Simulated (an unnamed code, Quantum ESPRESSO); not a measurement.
## BeSe (F-43m): converging a phonon run

Aim: how the phonons of BeSe (F-43m) move with one setting, and at what cost.

Calculated with Quantum ESPRESSO 7.5; DFT PBE, scalar-relativistic, plane waves, JTH PAW pseudopotentials.

Most raw output is cut from this account.

The database entry behind the starting cell differs from later determinations by our own check (about 1.3 % short), so it need not match the best structure at ambient conditions.

### Step 1. Set-up

It takes space group F-43m (No. 216, cubic). The conventional cell has a = 5.070 Å, b = 5.070 Å, c = 5.070 Å, α = 90.00°, β = 90.00°, γ = 90.00°. Be has 4 Se at 2.20 Å nearest. Nearest to Se lie 4 Be at 2.20 Å. Farther neighbours and most contacts between anions are not listed.

### Step 2. A probe with smearing

Before anything dear is run, a loose run with smearing shows whether this is a metal and how far the cell is from rest.

File probe.in:

```
 &control
    calculation='scf',
    prefix='x',
    outdir='./tmp',
    pseudo_dir='./pseudo',
    tprnfor=.true.,
    tstress=.true.,
    verbosity='high',
 /
 &system
    ibrav=0,
    nat=2,
    ntyp=2,
    ecutwfc=50.0,
    ecutrho=250.0,
    occupations='smearing',
    smearing='gaussian',
    degauss=0.01,
 /
 &electrons
    conv_thr=1.0d-07,
    mixing_beta=0.7,
    electron_maxstep=100,
 /
ATOMIC_SPECIES
 Be      9.0122  Be.upf
 Se     78.9710  Se.upf
CELL_PARAMETERS angstrom
    -2.535000000    0.000000000    2.535000000
     0.000000000    2.535000000    2.535000000
    -2.535000000    2.535000000    0.000000000
ATOMIC_POSITIONS crystal
 Be     0.000000000   0.000000000   0.000000000
 Se     0.250000000   0.250000000   0.250000000
K_POINTS automatic
 6 6 6 0 0 0
```

The run is started by

```bash
$ OMP_NUM_THREADS=1 mpirun -n 2 pw.x -nk 2 -in probe.in > probe.out
```

The job ended after 4.8 s (2 MPI ranks of Arm Neoverse N1, shared host).

Read from the output:

| Property | Result |
| --- | --- |
| volume per atom | 16.29 Å³ |
| pressure | 5.279 GPa |
| gap on the k-mesh | 2.516 eV |

A gap of 2.5 eV opens on this mesh, so the crystal is taken as an insulator; the start stands at 5.3 GPa.

### Step 3. Relaxation

Frequencies change by per cents with a per cent of volume, so the structure is first brought to rest at this level of theory.

File relax.in:

```
 &control
    calculation='vc-relax',
    prefix='x',
    outdir='./tmp',
    pseudo_dir='./pseudo',
    tprnfor=.true.,
    tstress=.true.,
    forc_conv_thr=2.0d-05,
    etot_conv_thr=1.0d-07,
    nstep=40,
 /
 &system
    ibrav=0,
    nat=2,
    ntyp=2,
    ecutwfc=50.0,
    ecutrho=250.0,
    occupations='fixed',
    nbnd=7,
 /
 &electrons
    conv_thr=1.0d-11,
    mixing_beta=0.7,
    electron_maxstep=100,
 /
 &ions
 /
 &cell
    press_conv_thr=0.1,
 /
ATOMIC_SPECIES
 Be      9.0122  Be.upf
 Se     78.9710  Se.upf
CELL_PARAMETERS angstrom
    -2.535000000    0.000000000    2.535000000
     0.000000000    2.535000000    2.535000000
    -2.535000000    2.535000000    0.000000000
ATOMIC_POSITIONS crystal
 Be     0.000000000   0.000000000   0.000000000
 Se     0.250000000   0.250000000   0.250000000
K_POINTS automatic
 6 6 6 0 0 0
```

The run is started by

```bash
$ OMP_NUM_THREADS=1 mpirun -n 2 pw.x -nk 2 -in relax.in > relax.out
```

Run time: 34 s. Hardware: 2 MPI ranks; 69 s of CPU time.

Relaxation path:

| step | energy less that of the first step (eV) | largest force (eV/Å) | pressure (GPa) | volume (Å³) |
| --- | --- | --- | --- | --- |
| 1 | 0.0000 | 0.0000 | 5.26 | 32.58 |
| 2 | -0.0222 | 0.0000 | 2.86 | 33.46 |
| 3 | -0.0324 | 0.0000 | 0.51 | 34.45 |
| 4 | -0.0328 | 0.0000 | 0.03 | 34.68 |
| 5 | -0.0328 | 0.0000 | 0.00 | 34.69 |
| 6 | -0.0356 | 0.0000 | -0.02 | 34.69 |

| conventional cell, symmetrised | before | after | change |
| --- | --- | --- | --- |
| a (Å) | 5.070 | 5.177 | +2.1 % |
| b (Å) | 5.070 | 5.177 | +2.1 % |
| c (Å) | 5.070 | 5.177 | +2.1 % |
| volume (Å³/atom) | 16.29 | 17.34 | +6.5 % |

Final coordinates:

```cif
data_structure
_symmetry_space_group_name_H-M 'P 1'
_symmetry_Int_Tables_number 1
_cell_length_a 3.6607
_cell_length_b 3.6607
_cell_length_c 3.6607
_cell_angle_alpha 60.000
_cell_angle_beta 60.000
_cell_angle_gamma 60.000
_cell_volume 34.69
loop_
_atom_site_label
_atom_site_type_symbol
_atom_site_fract_x
_atom_site_fract_y
_atom_site_fract_z
_atom_site_occupancy
Be1 Be 0.00000 0.00000 0.00000 1
Se2 Se 0.25000 0.25000 0.25000 1
```

The last row of the table of steps is pw.x's closing run on a basis chosen anew for the final cell, so its energy can jump.

Numbers from this step:

- volume per atom: 17.34 Å³
- pressure: -0.017 GPa
- gap on the k-mesh: 2.656 eV

The volume changes by +6.5 % from the cell with which this run began.

### Step 4. Self-consistent run for the response

Perturbation theory inherits every error of the wavefunctions, so the threshold is set near the limit of the arithmetic. With a gap, occupations are fixed, which also allows the response to an electric field.

File scf.in:

```
 &control
    calculation='scf',
    prefix='x',
    outdir='./tmp',
    pseudo_dir='./pseudo',
    tprnfor=.true.,
    tstress=.true.,
 /
 &system
    ibrav=0,
    nat=2,
    ntyp=2,
    ecutwfc=50.0,
    ecutrho=250.0,
    occupations='fixed',
    nbnd=7,
 /
 &electrons
    conv_thr=1.0d-12,
    mixing_beta=0.7,
    electron_maxstep=100,
 /
ATOMIC_SPECIES
 Be      9.0122  Be.upf
 Se     78.9710  Se.upf
CELL_PARAMETERS angstrom
    -2.588494363    0.000000000    2.588494363
     0.000000000    2.588494363    2.588494363
    -2.588494363    2.588494363    0.000000000
ATOMIC_POSITIONS crystal
 Be     0.000000000   0.000000000   0.000000000
 Se     0.250000000   0.250000000   0.250000000
K_POINTS automatic
 8 8 8 0 0 0
```

The run is started by

```bash
$ OMP_NUM_THREADS=1 mpirun -n 2 pw.x -nk 2 -in scf.in > scf.out
```

Run time: 8.6 s. Hardware: 2 MPI ranks.

This step gave:

| Quantity | Value |
| --- | --- |
| pressure | -0.05400 GPa |
| gap on the k-mesh | 2.657 eV |

The cell stands at -0.054 GPa, close enough for phonons.

### Step 5. Linear response at Γ

At q = 0 one unit cell holds all displacements; symmetry groups them into irreducible representations that are solved one by one. The response to a field gives ε∞ and the Born charges, which polar modes need.

File ph.in:

```
phonons
 &inputph
    prefix='x',
    outdir='./tmp',
    fildyn='g.dyn',
    tr2_ph=1.0d-18,
    epsil=.true.,
 /
0.000000000 0.000000000 0.000000000
```

The run is started by

```bash
$ OMP_NUM_THREADS=1 mpirun -n 2 ph.x -nk 2 -in ph.in > ph.out
```

Wall time 2.7 min (2 MPI ranks); 5.3 min of CPU time.

Read from the output:

* miss of the charge sum rule: 0.02718 e
* largest acoustic frequency at the zone centre before the sum rule: -45.51 cm⁻¹
* highest optical zone-centre mode (no LO-TO term): 482.0 cm⁻¹
* lowest optical zone-centre mode: 482.0 cm⁻¹
* mean high-frequency dielectric constant: 6.103
* largest Born charge in size (third of the trace): 1.59 e

Born charge (rows field, columns displacement), before the sum rule (e), principal values of the symmetric part by kind of site:

| atom | atoms with these values | low | middle | high | mean |
| --- | --- | --- | --- | --- | --- |
| Be1 | 1 | 1.56 | 1.56 | 1.56 | 1.56 |
| Se2 | 1 | -1.59 | -1.59 | -1.59 | -1.59 |

In full for Se2:

```
-1.59  0.00  0.00
 0.00 -1.59  0.00
 0.00  0.00 -1.59
```

High-frequency dielectric tensor:

```
6.10 0.00 0.00
0.00 6.10 0.00
0.00 0.00 6.10
```

The acoustic modes at Γ come out as far as 45.5 cm⁻¹ from zero, where they should vanish, a sizeable error of basis and grid; the Born charges miss their sum rule by 0.027 e, which is fair.

### Step 6. Zone-centre analysis

A rigid shift of the crystal must cost nothing, but grids and finite bases break this; the acoustic sum rule is imposed before the matrix is diagonalised again. With Born charges the intensities follow, and the static dielectric tensor.

File dynmat.in:

```
 &input
    fildyn='g.dyn',
    asr='simple',
    fileig='dynmat.eig',
    lperm=.true.,
 /
```

The run is started by

```bash
$ dynmat.x -in dynmat.in > dynmat.out
```

The job ended after 0.49 s (1 thread).

Read from the output:

```yaml
highest_optical_zone_centre_mode_no_lo_to_term: 496.5 cm⁻¹
lowest_optical_zone_centre_mode: 496.5 cm⁻¹
mean_static_dielectric_constant: 7.871
```

Unit eigenvectors of the mass-weighted matrix after the sum rule; no LO-TO term. Modes at Γ, with each element's share of the kinetic energy:

| mode | frequency (cm⁻¹) | symmetry | Be % | Se % |
| --- | --- | --- | --- | --- |
| 1 | 0.0 | acoustic | 10 | 90 |
| 2 | 0.0 | acoustic | 10 | 90 |
| 3 | 0.0 | acoustic | 10 | 90 |
| 4 | 496.5 | T2 | 90 | 10 |
| 5 | 496.5 | T2 | 90 | 10 |
| 6 | 496.5 | T2 | 90 | 10 |

Displacements in mode 4 (496.5 cm⁻¹), the largest set to 1:
```
Be1  0.00  0.00  1.00
Se2  0.00  0.00 -0.11
```

Degenerate modes summed, no LO-TO term. Infrared lines, with heights relative to the strongest:

| position (cm⁻¹) | lines merged | label | IR intensity, relative |
| --- | --- | --- | --- |
| 496 | 3 | T2 | 100 |

Static dielectric tensor (ions relaxed, fixed cell):

```
7.87 0.00 0.00
0.00 7.87 0.00
0.00 0.00 7.87
```

The rule also moves an optical mode by 14.5 cm⁻¹.

### Step 7. The LO-TO splitting (1 0 0)

A longitudinal polar mode sets up a macroscopic field that stiffens it; the term hangs on the direction from which q goes to zero.

File dynmat.in:

```
 &input
    fildyn='g.dyn',
    asr='simple',
    fileig='dynmat.eig',
    q(1)=1.0,
    q(2)=0.0,
    q(3)=0.0,
 /
```

The run is started by

```bash
$ dynmat.x -in dynmat.in > dynmat.out
```

Elapsed: 0.51 s, on 1 thread.

Read from the output:

| Quantity | Value |
| --- | --- |
| highest mode moved by the LO-TO term | 563.8 cm⁻¹ |

Zone-centre frequencies as printed; negative means imaginary. Modes:

| mode | frequency (cm⁻¹) |
| --- | --- |
| 1 | 0 |
| 2 | 0 |
| 3 | 0 |
| 4 | 496.5 |
| 5 | 496.5 |
| 6 | 563.8 |

The field moves one mode, from 496 to 564 cm⁻¹; the others stay.

### Step 8. Ground state, k mesh 2×2×2

The response is a sum over the zone, so the k mesh is scanned at a fixed cell.

Edit scf.in of step 4 so:

```diff
@@ -33,2 +33,2 @@
 K_POINTS automatic
- 8 8 8 0 0 0
+ 2 2 2 0 0 0
```

The run is started by

```bash
$ OMP_NUM_THREADS=1 mpirun -n 2 pw.x -nk 2 -in scf.in > scf.out
```

Elapsed: 7 s, on 2 MPI ranks.

### Step 9. Linear response at Γ, k mesh 2×2×2

It starts from a fresh copy of the ground state of step 8.

Edit ph.in of step 5 so:

```diff
@@ -4,3 +4,3 @@
     outdir='./tmp',
-    fildyn='g.dyn',
+    fildyn='s.dyn',
     tr2_ph=1.0d-18,
```

The run is started by

```bash
$ OMP_NUM_THREADS=1 mpirun -n 2 ph.x -nk 2 -in ph.in > ph.out
```

The job ended after 1.9 min (2 MPI ranks).

### Step 10. Self-consistent run for the response, k mesh 3×3×3

Edit scf.in of step 8 so:

```diff
@@ -33,2 +33,2 @@
 K_POINTS automatic
- 2 2 2 0 0 0
+ 3 3 3 0 0 0
```

The run is started by

```bash
$ OMP_NUM_THREADS=1 mpirun -n 2 pw.x -nk 2 -in scf.in > scf.out
```

It took 6.8 s on 2 MPI ranks; 13 s of CPU time.

### Step 11. Zone-centre response, k mesh 3×3×3

It starts from a fresh copy of the ground state of step 10.

ph.in is that of step 9.

The run is started by

```bash
$ OMP_NUM_THREADS=1 mpirun -n 2 ph.x -nk 2 -in ph.in > ph.out
```

Wall time 1.7 min (2 MPI ranks).

### Step 12. Self-consistent run for the response, k mesh 4×4×4

Edit scf.in of step 10 so:

```diff
@@ -33,2 +33,2 @@
 K_POINTS automatic
- 3 3 3 0 0 0
+ 4 4 4 0 0 0
```

The run is started by

```bash
$ OMP_NUM_THREADS=1 mpirun -n 2 pw.x -nk 2 -in scf.in > scf.out
```

Wall time 6 s (2 MPI ranks).

### Step 13. Zone-centre response, k mesh 4×4×4

It starts from a fresh copy of the ground state of step 12.

ph.in is that of step 11.

The run is started by

```bash
$ OMP_NUM_THREADS=1 mpirun -n 2 ph.x -nk 2 -in ph.in > ph.out
```

Run time: 1.8 min. Hardware: 2 MPI ranks.

### Step 14. Ground state, k mesh 6×6×6

Edit scf.in of step 12 so:

```diff
@@ -33,2 +33,2 @@
 K_POINTS automatic
- 4 4 4 0 0 0
+ 6 6 6 0 0 0
```

The run is started by

```bash
$ OMP_NUM_THREADS=1 mpirun -n 2 pw.x -nk 2 -in scf.in > scf.out
```

Elapsed: 6.8 s, on 2 MPI ranks.

### Step 15. Zone-centre response, k mesh 6×6×6

It starts from a fresh copy of the ground state of step 14.

ph.in is that of step 13.

The run is started by

```bash
$ OMP_NUM_THREADS=1 mpirun -n 2 ph.x -nk 2 -in ph.in > ph.out
```

Wall time 2.1 min (2 MPI ranks); 4.3 min of CPU time.

### Step 16. Linear response at Γ, k mesh 8×8×8

It starts from a fresh copy of the ground state of step 4.

ph.in is that of step 15.

Run time: 2.9 min. Hardware: 2 MPI ranks; 5.7 min of CPU time.

The highest optical mode without the LO-TO term lies at 482.0 cm⁻¹, -0.1 from the run before.

### Step 17. Ground state, k mesh 12×12×12

Edit scf.in of step 14 so:

```diff
@@ -33,2 +33,2 @@
 K_POINTS automatic
- 6 6 6 0 0 0
+ 12 12 12 0 0 0
```

The run is started by

```bash
$ OMP_NUM_THREADS=1 mpirun -n 2 pw.x -nk 2 -in scf.in > scf.out
```

Wall time 13 s (2 MPI ranks); 26 s of CPU time.

### Step 18. Linear response at Γ, k mesh 12×12×12

It starts from a fresh copy of the ground state of step 17.

ph.in is that of step 16.

The run is started by

```bash
$ OMP_NUM_THREADS=1 mpirun -n 2 ph.x -nk 2 -in ph.in > ph.out
```

Elapsed: 4.5 min, on 2 MPI ranks; 9 min of CPU time.

The highest optical mode without the LO-TO term lies at 482.0 cm⁻¹, -0.0 from the run before.

### Step 19. The series together: k divisions

No sum rule. Series, by row:

| k divisions (longest) | mode 1 (cm⁻¹) | mode 2 (cm⁻¹) | mode 3 (cm⁻¹) | mode 4 (cm⁻¹) | mode 5 (cm⁻¹) | mode 6 (cm⁻¹) | mean ε∞ | pressure (GPa) | CPU time (s) |
| --- | --- | --- | --- | --- | --- | --- | --- | --- | --- |
| 2 | -54.46 | -54.46 | -54.46 | 479.5 | 479.5 | 479.5 | 15.06 | 9.31 | 241.3 |
| 3 | -47.93 | -47.93 | -47.93 | 482.8 | 482.8 | 482.8 | 9.378 | 1.85 | 220.3 |
| 4 | -46.24 | -46.24 | -46.24 | 482.5 | 482.5 | 482.5 | 7.476 | 0.43 | 231.6 |
| 6 | -45.58 | -45.58 | -45.58 | 482.1 | 482.1 | 482.1 | 6.324 | -0.02 | 270.4 |
| 8 | -45.51 | -45.51 | -45.51 | 482 | 482 | 482 | 6.103 | -0.05 | 361.2 |
| 12 | -45.5 | -45.5 | -45.5 | 482 | 482 | 482 | 6.052 | -0.06 | 563.7 |

Shifts of the modes along the series. Table of frequency less that of the tightest run, optical mode 1 by k divisions:

| k divisions | frequency less that of the tightest run, optical mode 1 (cm⁻¹) |
| --- | --- |
| 2.00 | -2.51 |
| 3.00 | 0.81 |
| 4.00 | 0.53 |
| 6.00 | 0.11 |
| 8.00 | 0.02 |
| 12.00 | 0 |

The optical modes lie up to 2.5 cm⁻¹ from the reference run of the series, and 0.02 cm⁻¹ in the run next to it. These are the frequencies of ph.x before the sum rule.

### Step 20. Self-consistent run for the response, conv_thr 0.0001 Ry

Edit scf.in of step 17 so:

```diff
@@ -18,3 +18,3 @@
  &electrons
-    conv_thr=1.0d-12,
+    conv_thr=1.0d-04,
     mixing_beta=0.7,
@@ -33,2 +33,2 @@
 K_POINTS automatic
- 12 12 12 0 0 0
+ 8 8 8 0 0 0
```

The run is started by

```bash
$ OMP_NUM_THREADS=1 mpirun -n 2 pw.x -nk 2 -in scf.in > scf.out
```

The job ended after 4.6 s (2 MPI ranks; 9 s of CPU time).

### Step 21. Zone-centre response, conv_thr 0.0001 Ry

A loose ground state leaves noise in the wavefunctions that the response inherits.

It starts from a fresh copy of the ground state of step 20.

ph.in is that of step 18.

The run is started by

```bash
$ OMP_NUM_THREADS=1 mpirun -n 2 ph.x -nk 2 -in ph.in > ph.out
```

Wall time 3 min (2 MPI ranks); 6 min of CPU time.

### Step 22. Ground state, conv_thr 1e-06 Ry

Edit scf.in of step 20 so:

```diff
@@ -18,3 +18,3 @@
  &electrons
-    conv_thr=1.0d-04,
+    conv_thr=1.0d-06,
     mixing_beta=0.7,
```

The run is started by

```bash
$ OMP_NUM_THREADS=1 mpirun -n 2 pw.x -nk 2 -in scf.in > scf.out
```

It took 6.2 s on 2 MPI ranks.

### Step 23. Zone-centre response, conv_thr 1e-06 Ry

It starts from a fresh copy of the ground state of step 22.

ph.in is that of step 21.

The run is started by

```bash
$ OMP_NUM_THREADS=1 mpirun -n 2 ph.x -nk 2 -in ph.in > ph.out
```

Elapsed: 3.1 min, on 2 MPI ranks; 6.1 min of CPU time.

### Step 24. Ground state, conv_thr 1e-08 Ry

Edit scf.in of step 22 so:

```diff
@@ -18,3 +18,3 @@
  &electrons
-    conv_thr=1.0d-06,
+    conv_thr=1.0d-08,
     mixing_beta=0.7,
```

The run is started by

```bash
$ OMP_NUM_THREADS=1 mpirun -n 2 pw.x -nk 2 -in scf.in > scf.out
```

Elapsed: 6.9 s, on 2 MPI ranks.

### Step 25. Linear response at Γ, conv_thr 1e-08 Ry

It starts from a fresh copy of the ground state of step 24.

ph.in is that of step 23.

The run is started by

```bash
$ OMP_NUM_THREADS=1 mpirun -n 2 ph.x -nk 2 -in ph.in > ph.out
```

The job ended after 3 min (2 MPI ranks).

### Step 26. Self-consistent run for the response, conv_thr 1e-10 Ry

Edit scf.in of step 24 so:

```diff
@@ -18,3 +18,3 @@
  &electrons
-    conv_thr=1.0d-08,
+    conv_thr=1.0d-10,
     mixing_beta=0.7,
```

The run is started by

```bash
$ OMP_NUM_THREADS=1 mpirun -n 2 pw.x -nk 2 -in scf.in > scf.out
```

The job ended after 7.8 s (2 MPI ranks).

### Step 27. Linear response at Γ, conv_thr 1e-10 Ry

It starts from a fresh copy of the ground state of step 26.

ph.in is that of step 25.

The run is started by

```bash
$ OMP_NUM_THREADS=1 mpirun -n 2 ph.x -nk 2 -in ph.in > ph.out
```

It took 3 min on 2 MPI ranks.

The highest optical mode without the LO-TO term lies at 482.1 cm⁻¹, +0.6 from the run before; 24 response iterations.

### Step 28. Self-consistent run for the response, conv_thr 1e-12 Ry

Edit scf.in of step 26 so:

```diff
@@ -18,3 +18,3 @@
  &electrons
-    conv_thr=1.0d-10,
+    conv_thr=1.0d-12,
     mixing_beta=0.7,
```

The run is started by

```bash
$ OMP_NUM_THREADS=1 mpirun -n 2 pw.x -nk 2 -in scf.in > scf.out
```

Elapsed: 8.9 s, on 2 MPI ranks; 18 s of CPU time.

(Continued in part 2 of 2.)

[Host names and launcher messages were left out of these logs when they were recorded.]

[Logs are printed without paths, hosts, clocks, repeated set-up lines and the standing remarks that a program may print on its own settings, such as how far it seeks lower states.]

[Hosts, paths, dates, database ids (printed as entryN), source tags and the programs' standing remarks are cut or masked in the printed files.]
